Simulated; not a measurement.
# MgB2C2 (Pnnm): V_C, q = +4

How does the lattice of MgB2C2 (Pnnm) respond to V_C at charge +4, and which states lie at the filling edge? The model is a cell of 80 host atoms with 1 C taken out.

Program: an electronic-structure code. Level of theory: plane-wave PAW DFT, PBEsol; relaxation and single points of a defect supercell at fixed charge in a uniform background. Results are calculated unless marked as measured.

### Step 1. Set-up

The cell holds 79 atoms: 16 Mg, 32 B and 31 C. Its edges and angles: a = 8.529 Å, b = 8.529 Å, c = 11.064 Å, α = 90.0°, β = 90.0°, γ = 65.6°. It derives from MgB2C2 (space group Pnnm). Nearest the centre at fractional (0.497, 0.282, 0.625): B45 at 1.57 Å, B71 at 1.59 Å, B52 at 1.59 Å, Mg44 at 2.33 Å, Mg63 at 2.33 Å, Mg42 at 2.39 Å, C77 at 2.72 Å, C57 at 2.72 Å. The cell carries charge +4.

As a file:

```xyz
79
Lattice="4.6170 7.1710 0.0000 -4.6170 7.1710 0.0000 0.0000 0.0000 11.0636" Properties=species:S:1:pos:R:3 pbc="T T T"
Mg   -2.3085    3.5855    1.3829
Mg    2.3085    3.5855    1.3829
Mg    0.0000    0.0000    0.0000
Mg    0.0000    7.1710    0.0000
B    -0.5350    5.2320    1.3829
B    -0.5350   12.4030    1.3829
B     0.5350    1.9390    1.3829
B     0.5350    9.1100    1.3829
B    -1.7735    8.8175    0.0000
B     2.8435    8.8175    0.0000
B    -2.8435    5.5245    0.0000
B     1.7735    5.5245    0.0000
C    -0.9958    1.5835    1.3829
C    -0.9958    8.7545    1.3829
C     0.9958    5.5875    1.3829
C     0.9958   12.7585    1.3829
C    -1.3128    5.1690    0.0000
C     3.3043    5.1690    0.0000
C    -3.3043    9.1730    0.0000
C     1.3128    9.1730    0.0000
Mg   -2.3085    3.5855    4.1488
Mg    2.3085    3.5855    4.1488
Mg    0.0000    0.0000    2.7659
Mg    0.0000    7.1710    2.7659
B    -0.5350    5.2320    4.1488
B    -0.5350   12.4030    4.1488
B     0.5350    1.9390    4.1488
B     0.5350    9.1100    4.1488
B    -1.7735    8.8175    2.7659
B     2.8435    8.8175    2.7659
B    -2.8435    5.5245    2.7659
B     1.7735    5.5245    2.7659
C    -0.9958    1.5835    4.1488
C    -0.9958    8.7545    4.1488
C     0.9958    5.5875    4.1488
C     0.9958   12.7585    4.1488
C    -1.3128    5.1690    2.7659
C     3.3043    5.1690    2.7659
C    -3.3043    9.1730    2.7659
C     1.3128    9.1730    2.7659
Mg   -2.3085    3.5855    6.9147
Mg    2.3085    3.5855    6.9147
Mg    0.0000    0.0000    5.5318
Mg    0.0000    7.1710    5.5318
B    -0.5350    5.2320    6.9147
B    -0.5350   12.4030    6.9147
B     0.5350    1.9390    6.9147
B     0.5350    9.1100    6.9147
B    -1.7735    8.8175    5.5318
B     2.8435    8.8175    5.5318
B    -2.8435    5.5245    5.5318
B     1.7735    5.5245    5.5318
C    -0.9958    1.5835    6.9147
C    -0.9958    8.7545    6.9147
C     0.9958   12.7585    6.9147
C    -1.3128    5.1690    5.5318
C     3.3043    5.1690    5.5318
C    -3.3043    9.1730    5.5318
C     1.3128    9.1730    5.5318
Mg   -2.3085    3.5855    9.6806
Mg    2.3085    3.5855    9.6806
Mg    0.0000    0.0000    8.2977
Mg    0.0000    7.1710    8.2977
B    -0.5350    5.2320    9.6806
B    -0.5350   12.4030    9.6806
B     0.5350    1.9390    9.6806
B     0.5350    9.1100    9.6806
B    -1.7735    8.8175    8.2977
B     2.8435    8.8175    8.2977
B    -2.8435    5.5245    8.2977
B     1.7735    5.5245    8.2977
C    -0.9958    1.5835    9.6806
C    -0.9958    8.7545    9.6806
C     0.9958    5.5875    9.6806
C     0.9958   12.7585    9.6806
C    -1.3128    5.1690    8.2977
C     3.3043    5.1690    8.2977
C    -3.3043    9.1730    8.2977
C     1.3128    9.1730    8.2977
```

Screening for the image-charge correction: ε∞ = (10.49, 6.47, 9.37), ε0 = (15.98, 10.31, 13.23), computed on the host (DFPT, PBEsol).

The cell's shortest repeat is 8.5 Å.

### Step 2. Relaxing the atoms, PBEsol

Each atom starts 0.05 Å or so off its site in a random direction: a symmetric start keeps its symmetry, and would miss off-centre moves and Jahn–Teller distortions. Forces are taken at the zone centre alone. The cell holds 4 electrons fewer than the neutral one, with a uniform background that keeps it neutral on the whole.

The input, qp4.relax/input.yaml:

```yaml
crystal:
  lattice:
    - [4.61704896, 7.1710112, 0.0]
    - [-4.61704896, 7.1710112, 0.0]
    - [0.0, 0.0, 2.76589616]
  atoms:
    - { symbol: Mg, position: [0.0, 0.5, 0.5] }
    - { symbol: Mg, position: [0.5, 0.0, 0.5] }
    - { symbol: Mg, position: [0.0, 0.0, 0.0] }
    - { symbol: Mg, position: [0.5, 0.5, 0.0] }
    - { symbol: B, position: [0.30686491, 0.42274145, 0.5] }
    - { symbol: B, position: [0.80686491, 0.92274145, 0.5] }
    - { symbol: B, position: [0.19313509, 0.07725855, 0.5] }
    - { symbol: B, position: [0.69313509, 0.57725855, 0.5] }
    - { symbol: B, position: [0.42274145, 0.80686491, 0.0] }
    - { symbol: B, position: [0.92274145, 0.30686491, 0.0] }
    - { symbol: B, position: [0.07725855, 0.69313509, 0.0] }
    - { symbol: B, position: [0.57725855, 0.19313509, 0.0] }
    - { symbol: C, position: [0.00257364, 0.21824658, 0.5] }
    - { symbol: C, position: [0.50257364, 0.71824658, 0.5] }
    - { symbol: C, position: [0.49742636, 0.28175342, 0.5] }
    - { symbol: C, position: [0.99742636, 0.78175342, 0.5] }
    - { symbol: C, position: [0.21824658, 0.50257364, 0.0] }
    - { symbol: C, position: [0.71824658, 0.00257364, 0.0] }
    - { symbol: C, position: [0.28175342, 0.99742636, 0.0] }
    - { symbol: C, position: [0.78175342, 0.49742636, 0.0] }
  supercell: [1, 1, 4]
  defects: [{ vacancy: 54 }]
total_charge: 4
basis:
  ecutwfc: 420
  xc_grid: 2
hamiltonian:
  xc: pbesol
kpoints:
  mp_grid: { grid: [1, 1, 1] }
scf:
  occupations: { method: fixed }
  max_iter: 60
output:
  forces: true
  charged_corrections:
    epsilon: [10.49, 6.47, 9.37]
    static_epsilon: [15.98, 10.31, 13.23]
relax:
  f_tol: 0.02
  max_steps: 80
  random_displacement: { amplitude: 0.05, seed: 6870 }
checkpoint:
  write: "../qp4.relax.run"
  compress: false
  write_wavefunctions: true
  write_every: 100000
```

The run is started by

```bash
dft run input.yaml --threads 4 --pin off --max-ram 6594MiB --backend cpu --events-out ev --progress --plain --runs-dir out
```

Numbers of over 12 decimals in the logs are rounded to 6 here.

Output:

```text
[... repeated set-up lines and file paths are left out, and long positions are rounded to six places ...]
Engine: dft, aarch64-unknown-linux-gnu
Pseudopotentials: kind: paw
Pseudopotential: Mg, paw, valence charge 10, recommended cutoff 420 eV (normal), Mg.paw
Pseudopotential: B, paw, valence charge 3, recommended cutoff 420 eV (normal), B.paw
Pseudopotential: C, paw, valence charge 4, recommended cutoff 420 eV (normal), C.paw
Functional definition: PBEsol
  exchange = pbesol_x
  correlation = pbesol_c
Crystal: 79 atoms, lattice volume = 732.606 Å³
Basis set: ecut = 420 eV, 14317 PW (Γ), exchange–correlation on 120×120×150 points (8 copies of the dense FFT grid, shifted against one another)
Bands: 267, of which v1, the nominal top of the filled ones, is band 188 counted from 1 (187 counted from 0)
Symmetry: 1 space group operations
k-points: 1
Non-local potential: Mg, projectors of the file, l = 0: 3, l = 1: 2, l = 2: 1
Non-local potential: B, projectors of the file, l = 0: 2, l = 1: 2, l = 2: 1
Non-local potential: C, projectors of the file, l = 0: 2, l = 1: 2, l = 2: 1
PAW form: soft (Blöchl's): semilocal exchange-correlation on the pseudo side does not see the compensation charge
PAW frozen core: Mg, regenerated for the run's functional, and the local potential with it (the file was generated under x = pbe(κ = 0.804, μ = 0.219515), c = pbe(β = 0.066725))
PAW frozen core: B, regenerated for the run's functional, and the local potential with it (the file was generated under x = pbe(κ = 0.804, μ = 0.219515), c = pbe(β = 0.066725))
PAW frozen core: C, regenerated for the run's functional, and the local potential with it (the file was generated under x = pbe(κ = 0.804, μ = 0.219515), c = pbe(β = 0.066725))
PAW one-centre angular grid: Mg, 110 points (default); XC on 64 Gauss nodes
PAW one-centre angular grid: B, 110 points (default); XC on 64 Gauss nodes
PAW one-centre angular grid: C, 110 points (default); XC on 64 Gauss nodes
Initial density: superposition of atomic densities (neutral atoms scaled as one to the charged cell's electrons: chi_scale 0, normalization atom), corrected by the library's trained network
Initial wavefunctions: pseudopotential atomic-orbital guess
Functional: x = pbesol(κ = 0.804, μ = 0.123457), c = pbesol(β = 0.046)
SCF iter   1: F=—  HF=-43165.567426 eV  |F-HF|=—  |Δ(HF+E_count)|=         —  Δρ=2.14e-2  dr2=4.34e0  ethr=1.77e-3  ⟨swp⟩=5.0  Hψ=880  notcnv=0  defer=77
preconditioner: auto → Resta (q_TF=auto, 2.441 Å⁻¹)  ε∞=4.2  [insulator: Δε(μ)=0.173 eV  Ē_g=12.079 eV  n_scr=190 (ndim 8)  ℏωp=21.6 eV  f_vac=0.004  ε∞_Penn≈4.2]
SCF iter   2: F=—  HF=-43164.304199 eV  |F-HF|=—  |Δ(HF+E_count)|=    1.26e0  Δρ=1.03e-2  dr2=9.39e-1  ethr=1.15e-3  ⟨swp⟩=3.0  Hψ=448  notcnv=0  defer=77
SCF iter   3: F=—  HF=-43163.948981 eV  |F-HF|=—  |Δ(HF+E_count)|=   3.55e-1  Δρ=3.73e-3  dr2=2.45e-1  ethr=2.50e-4  ⟨swp⟩=3.0  Hψ=386  notcnv=0  defer=77
SCF iter   4: F=—  HF=-43163.902188 eV  |F-HF|=—  |Δ(HF+E_count)|=   4.68e-2  Δρ=1.80e-3  dr2=4.36e-2  ethr=6.52e-5  ⟨swp⟩=2.0  Hψ=266  notcnv=0  defer=77
SCF iter   5: F=—  HF=-43163.895488 eV  |F-HF|=—  |Δ(HF+E_count)|=   6.70e-3  Δρ=5.14e-4  dr2=2.89e-3  ethr=1.16e-5  ⟨swp⟩=3.0  Hψ=321  notcnv=0  defer=77
SCF iter   6: F=—  HF=-43163.895416 eV  |F-HF|=—  |Δ(HF+E_count)|=   7.12e-5  Δρ=2.23e-4  dr2=6.52e-4  ethr=7.69e-7  ⟨swp⟩=3.0  Hψ=407  notcnv=0  defer=74
SCF iter   7: F=—  HF=-43163.895406 eV  |F-HF|=—  |Δ(HF+E_count)|=   1.04e-5  Δρ=8.80e-5  dr2=1.09e-4  ethr=1.73e-7  ⟨swp⟩=2.0  Hψ=290  notcnv=0  defer=77
SCF iter   8: F=-43163.895413 eV  HF=-43163.895409 eV  |F-HF|=3.73e-6  |Δ(HF+E_count)|=   3.17e-6  Δρ=2.76e-5  dr2=7.58e-6  ethr=2.66e-9  ⟨swp⟩=3.0  Hψ=779  notcnv=0
SCF 1 converged in 8 iterations: F = -43163.895413 eV  dr2 = 7.58e-6
  greatest PAW one-centre occupation: 1.000 electrons in one spin orbital (limit 2), on the Mg atom at site 41 (counted from 0), in its partial waves of l = 0
relax step   1: F+E_penalty+E_count = -43163.89541285 eV  Δ(F+E_penalty+E_count) = +0.000e0 eV  max|allowed force component| = 2.871e0 eV/Å  Δτ_max = 0.0000 Å  (8 SCF iters, dr2 threshold 1.00e-5 eV, accepted)
[... the SCF cycles and remarks between the steps are left out from here to the last step ...]
relax step   2: F+E_penalty+E_count = -43166.21435177 eV  Δ(F+E_penalty+E_count) = -2.319e0 eV  max|allowed force component| = 1.568e0 eV/Å  Δτ_max = 0.1128 Å  (6 SCF iters, dr2 threshold 1.00e-4 eV, accepted)
relax step   3: F+E_penalty+E_count = -43166.83433703 eV  Δ(F+E_penalty+E_count) = -6.200e-1 eV  max|allowed force component| = 5.867e-1 eV/Å  Δτ_max = 0.1281 Å  (6 SCF iters, dr2 threshold 1.00e-4 eV, accepted)
relax step   4: F+E_penalty+E_count = -43166.83124763 eV  Δ(F+E_penalty+E_count) = +3.089e-3 eV  max|allowed force component| = 5.795e-1 eV/Å  Δτ_max = 0.0658 Å  (6 SCF iters, dr2 threshold 4.82e-5 eV, rejected (line search))
relax step   5: F+E_penalty+E_count = -43166.96533394 eV  Δ(F+E_penalty+E_count) = -1.310e-1 eV  max|allowed force component| = 9.565e-2 eV/Å  Δτ_max = 0.0324 Å  (8 SCF iters, accepted)
relax step   6: F+E_penalty+E_count = -43166.97513040 eV  Δ(F+E_penalty+E_count) = -9.796e-3 eV  max|allowed force component| = 9.057e-2 eV/Å  Δτ_max = 0.0135 Å  (6 SCF iters, dr2 threshold 5.72e-7 eV, accepted)
relax step   7: F+E_penalty+E_count = -43166.98440586 eV  Δ(F+E_penalty+E_count) = -9.275e-3 eV  max|allowed force component| = 8.112e-2 eV/Å  Δτ_max = 0.0212 Å  (6 SCF iters, dr2 threshold 5.13e-7 eV, accepted)
relax step   8: F+E_penalty+E_count = -43166.98848299 eV  Δ(F+E_penalty+E_count) = -4.077e-3 eV  max|allowed force component| = 5.845e-2 eV/Å  Δτ_max = 0.0043 Å  (4 SCF iters, dr2 threshold 5.28e-6 eV, accepted)
relax step   9: F+E_penalty+E_count = -43166.98604263 eV  Δ(F+E_penalty+E_count) = +2.440e-3 eV  max|allowed force component| = 9.776e-2 eV/Å  Δτ_max = 0.0157 Å  (6 SCF iters, dr2 threshold 1.77e-6 eV, rejected (line search))
relax step  10: F+E_penalty+E_count = -43166.99019701 eV  Δ(F+E_penalty+E_count) = -1.714e-3 eV  max|allowed force component| = 1.032e-1 eV/Å  Δτ_max = 0.0064 Å  (7 SCF iters, accepted)
relax step  11: F+E_penalty+E_count = -43166.98988244 eV  Δ(F+E_penalty+E_count) = +3.146e-4 eV  max|allowed force component| = 7.782e-2 eV/Å  Δτ_max = 0.0111 Å  (4 SCF iters, dr2 threshold 5.53e-6 eV, rejected (line search))
relax step  12: F+E_penalty+E_count = -43166.99077502 eV  Δ(F+E_penalty+E_count) = -5.780e-4 eV  max|allowed force component| = 4.220e-2 eV/Å  Δτ_max = 0.0030 Å  (6 SCF iters, accepted)
relax step  13: F+E_penalty+E_count = -43166.99076521 eV  Δ(F+E_penalty+E_count) = +9.811e-6 eV  max|allowed force component| = 2.895e-2 eV/Å  Δτ_max = 0.0026 Å  (6 SCF iters, rejected (line search))
SCF iter   1: F=—  HF=-43166.991054 eV  |F-HF|=—  |Δ(HF+E_count)|=         —  Δρ=4.22e-4  dr2=7.47e-4  ethr=1.73e-6  ⟨swp⟩=4.0  Hψ=459  notcnv=0  defer=77
SCF iter   2: F=—  HF=-43166.990893 eV  |F-HF|=—  |Δ(HF+E_count)|=   1.61e-4  Δρ=2.23e-4  dr2=1.88e-4  ethr=1.99e-7  ⟨swp⟩=1.0  Hψ=275  notcnv=0  defer=72
SCF iter   3: F=—  HF=-43166.990863 eV  |F-HF|=—  |Δ(HF+E_count)|=   3.03e-5  Δρ=2.91e-5  dr2=8.71e-6  ethr=5.00e-8  ⟨swp⟩=2.0  Hψ=318  notcnv=0  defer=72
SCF iter   4: F=—  HF=-43166.990962 eV  |F-HF|=—  |Δ(HF+E_count)|=   9.94e-5  Δρ=8.84e-6  dr2=9.20e-7  ethr=2.32e-9  ⟨swp⟩=2.0  Hψ=313  notcnv=0  defer=72
SCF iter   5: F=—  HF=-43166.990962 eV  |F-HF|=—  |Δ(HF+E_count)|=   1.00e-8  Δρ=3.86e-6  dr2=2.16e-7  ethr=2.66e-11  ⟨swp⟩=4.0  Hψ=783  notcnv=0
SCF iter   6: F=-43166.990962 eV  HF=-43166.990962 eV  |F-HF|=2.03e-9  |Δ(HF+E_count)|=   4.01e-9  Δρ=1.24e-6  dr2=1.43e-8  ethr=2.66e-11  ⟨swp⟩=4.0  Hψ=584  notcnv=0
SCF 14 converged in 6 iterations: F = -43166.990962 eV  dr2 = 1.43e-8
relax step  14: F+E_penalty+E_count = -43166.99096225 eV  Δ(F+E_penalty+E_count) = -1.872e-4 eV  max|allowed force component| = 1.654e-2 eV/Å  Δτ_max = 0.0013 Å  (6 SCF iters, accepted)
NSCF: frozen V_eff on 1 k-points
the band table was solved once a step of the walk had ended and its energy, with any forces and stress, was formed, with the checks that follow a solve (1275 applications of the Hamiltonian). They found nothing against the state; [...]
SCF converged after 6 iterations
Free energy (F): -43166.990962 eV
Harris-Foulkes:  -43166.990962 eV  (|F-HF|=2.03e-9)
Internal energy: -43166.990962 eV  (E = F + TS)
E sigma→0 (E₀):  -43166.990962 eV
Fermi energy:    7.416841 eV
--- Per-component energies (eV) ---
  E_band       = -4934.084061
  E_kinetic    = 5522.755511
  E_local      = -30318.542032  (includes V_loc(G=0)·N_el)
  E_nonlocal   = 2740.193641
  E_hartree    = 10725.931923
  E_xc         = -2942.108946
  E_vxc        = -3629.143964  (∫ρ·V_xc dr)
  E_paw        = -9856.781145  (= ΣΔE_a)
  E_vpaw       = -701.209719  (= ΣTr[D̂ρ^β])
  E_aug_tail   = 0.000116  (compensation charges beyond the density's cutoff)
  E_ewald      = -19040.506694
  E_core_change = 2.066662  (= ΣΔE_core)
  E_smearing   = -0.000000  (= −TS)
  E_closure    = -0.000000  (closes the sum)
  E_deformation_potential = 65.737708  (in the stress; not in F)
  Σ components = -43166.990962   (vs F -43166.990962, Δ=0.00e0)
--- Forces (eV/Å), atoms counted from 1 ---
  atom   1  Mg     0.00372794     0.00141502     0.00121432
  atom   2  Mg    -0.00168735    -0.00054624     0.00034711
  [... 39 atoms left out ...]
  atom  42  Mg     0.00318604    -0.00492961    -0.00040052
  [... 1 atom left out ...]
  atom  44  Mg     0.00143467    -0.00011105    -0.00084343
  atom  45  B      0.00171553     0.00024466     0.00302869
  [... 6 atoms left out ...]
  atom  52  B     -0.00300790     0.00158295     0.01654491
  [... 3 atoms left out ...]
  atom  56  C     -0.00052160    -0.00064345    -0.00178234
  atom  57  C      0.00044734    -0.00054220    -0.00609599
  [... 5 atoms left out ...]
  atom  63  Mg     0.00079401    -0.00147470    -0.00089899
  [... 7 atoms left out ...]
  atom  71  B      0.00477251    -0.00019439    -0.00411281
  [... 4 atoms left out ...]
  atom  76  C      0.00000954     0.00006736    -0.00018408
  atom  77  C     -0.00227629     0.00028814     0.00063912
  [... 2 atoms left out ...]
  max |Σ_I F_I| component: 6.03e-5 eV/Å
--- Charged-cell corrections in eV (Makov–Payne, q = +4.000 e, ε = [15.980, 10.310, 13.230]) ---
  F (periodic)     = -43166.990962  (uncorrected; the corrections below are reported, never added to it)
  E_corr1          = +2.730849  (monopole, q²α_M/2ε̄L, of the cell on which ε is isotropic)
  F Makov-Payne    = -43164.260113  (F + E_corr1; no measured alignment; for a localised charge, not one spread in a band: unchecked)
  no potential alignment in this run, which stands beside a crystal: run the host's input off dft write-host-input, and read the two finished runs by dft place-levels (neither reads a slab, a wire or a sheet, whose cell leaves a vacuum)
--- Band table (eV) ---
  k-point 0: bands = ["-66.9807", "-66.8315", "-66.8276", "-66.8155", [... 259 left out ...] "16.9099", "17.0286", "17.0540", "17.1260"]
--- Relaxed structure (14 steps of the walk, 10 accepted, 0 SCFs on fresh bases) ---
  F+E_penalty+E_count = -43166.99096225 eV   max|allowed force component| = 1.654e-2 eV/Å
  atoms:
    - { symbol: Mg, position: [-0.002574, 0.501388, 0.124431] }
    - { symbol: Mg, position: [0.500535, 0.000764, 0.124428] }
    [... 39 atoms left out ...]
    - { symbol: Mg, position: [0.500542, 0.001134, 0.624425] }
    [... 1 atom left out ...]
    - { symbol: Mg, position: [0.496301, 0.501692, 0.499074] }
    - { symbol: B, position: [0.293579, 0.432895, 0.624472] }
    [... 6 atoms left out ...]
    - { symbol: B, position: [0.591615, 0.185962, 0.480412] }
    [... 3 atoms left out ...]
    - { symbol: C, position: [0.218169, 0.498970, 0.499649] }
    - { symbol: C, position: [0.718946, 0.005398, 0.499880] }
    [... 5 atoms left out ...]
    - { symbol: Mg, position: [0.496276, 0.501762, 0.749849] }
    [... 7 atoms left out ...]
    - { symbol: B, position: [0.591379, 0.186181, 0.768223] }
    [... 4 atoms left out ...]
    - { symbol: C, position: [0.218127, 0.498981, 0.749279] }
    - { symbol: C, position: [0.718900, 0.005515, 0.749020] }
    [... 2 atoms left out ...]
```

It took 44 s on 4 threads of Arm Neoverse V2, shared host; peak memory 0.91 GiB.

The steps of the relaxation:

```
step  energy less that of the first step (eV)  largest force component (eV/Å)
   1                                   0.0000                          2.8709
   2                                  -2.3189                          1.5682
   3                                  -2.9389                          0.5867
   4                                  -2.9358                          0.5795
   5                                  -3.0699                          0.0957
   6                                  -3.0797                          0.0906
   7                                  -3.0890                          0.0811
   8                                  -3.0931                          0.0584
   9                                  -3.0906                          0.0978
  10                                  -3.0948                          0.1032
  11                                  -3.0945                          0.0778
  12                                  -3.0954                          0.0422
  13                                  -3.0954                          0.0290
  14                                  -3.0955                          0.0165
```

Relaxation steps 4, 9, 11, 13 were tried and not accepted.

The atoms that moved most (Å, from the sites as typed, ahead of the random displacement, the mean shift of all atoms taken out):

```csv
atom,dx,dy,dz,length
B52,0.099,0.052,-0.211,0.239
B71,0.097,0.052,0.208,0.235
B45,-0.108,-0.022,0.000,0.110
Mg43,0.056,0.045,-0.010,0.073
Mg62,0.056,0.045,0.011,0.073
C35,-0.034,0.058,-0.021,0.070
C74,-0.034,0.058,0.021,0.070
C37,0.002,-0.069,-0.001,0.069
```

The largest force component ends at 0.0165 eV/Å, within the tolerance of 0.02 eV/Å. The energy fell by 3.10 eV, counted from the randomly displaced start.

The atoms nearest to the centre after the run:

```
atom  distance (Å)
 B45         1.682
 B71         1.810
 B52         1.824
Mg63         2.327
Mg44         2.333
Mg42         2.382
 C77         2.705
 C76         2.710
 C57         2.712
 C56         2.716
```

(Part 1 of 2 ends here.)

[Logs are printed without paths, hosts, clocks, repeated set-up lines and the standing remarks that a program may print on its own settings, such as how far it seeks lower states.]

[Hosts, paths, dates, database ids (printed as entryN), source tags and the programs' standing remarks are cut or masked in the printed files.]

[A defect's name tells the site on which it was built; relaxed atoms can leave that site.]

[For some hosts the program warned that the k-mesh of the response run may be too coarse for force constants and the static dielectric constant; such warnings are not shown here.]
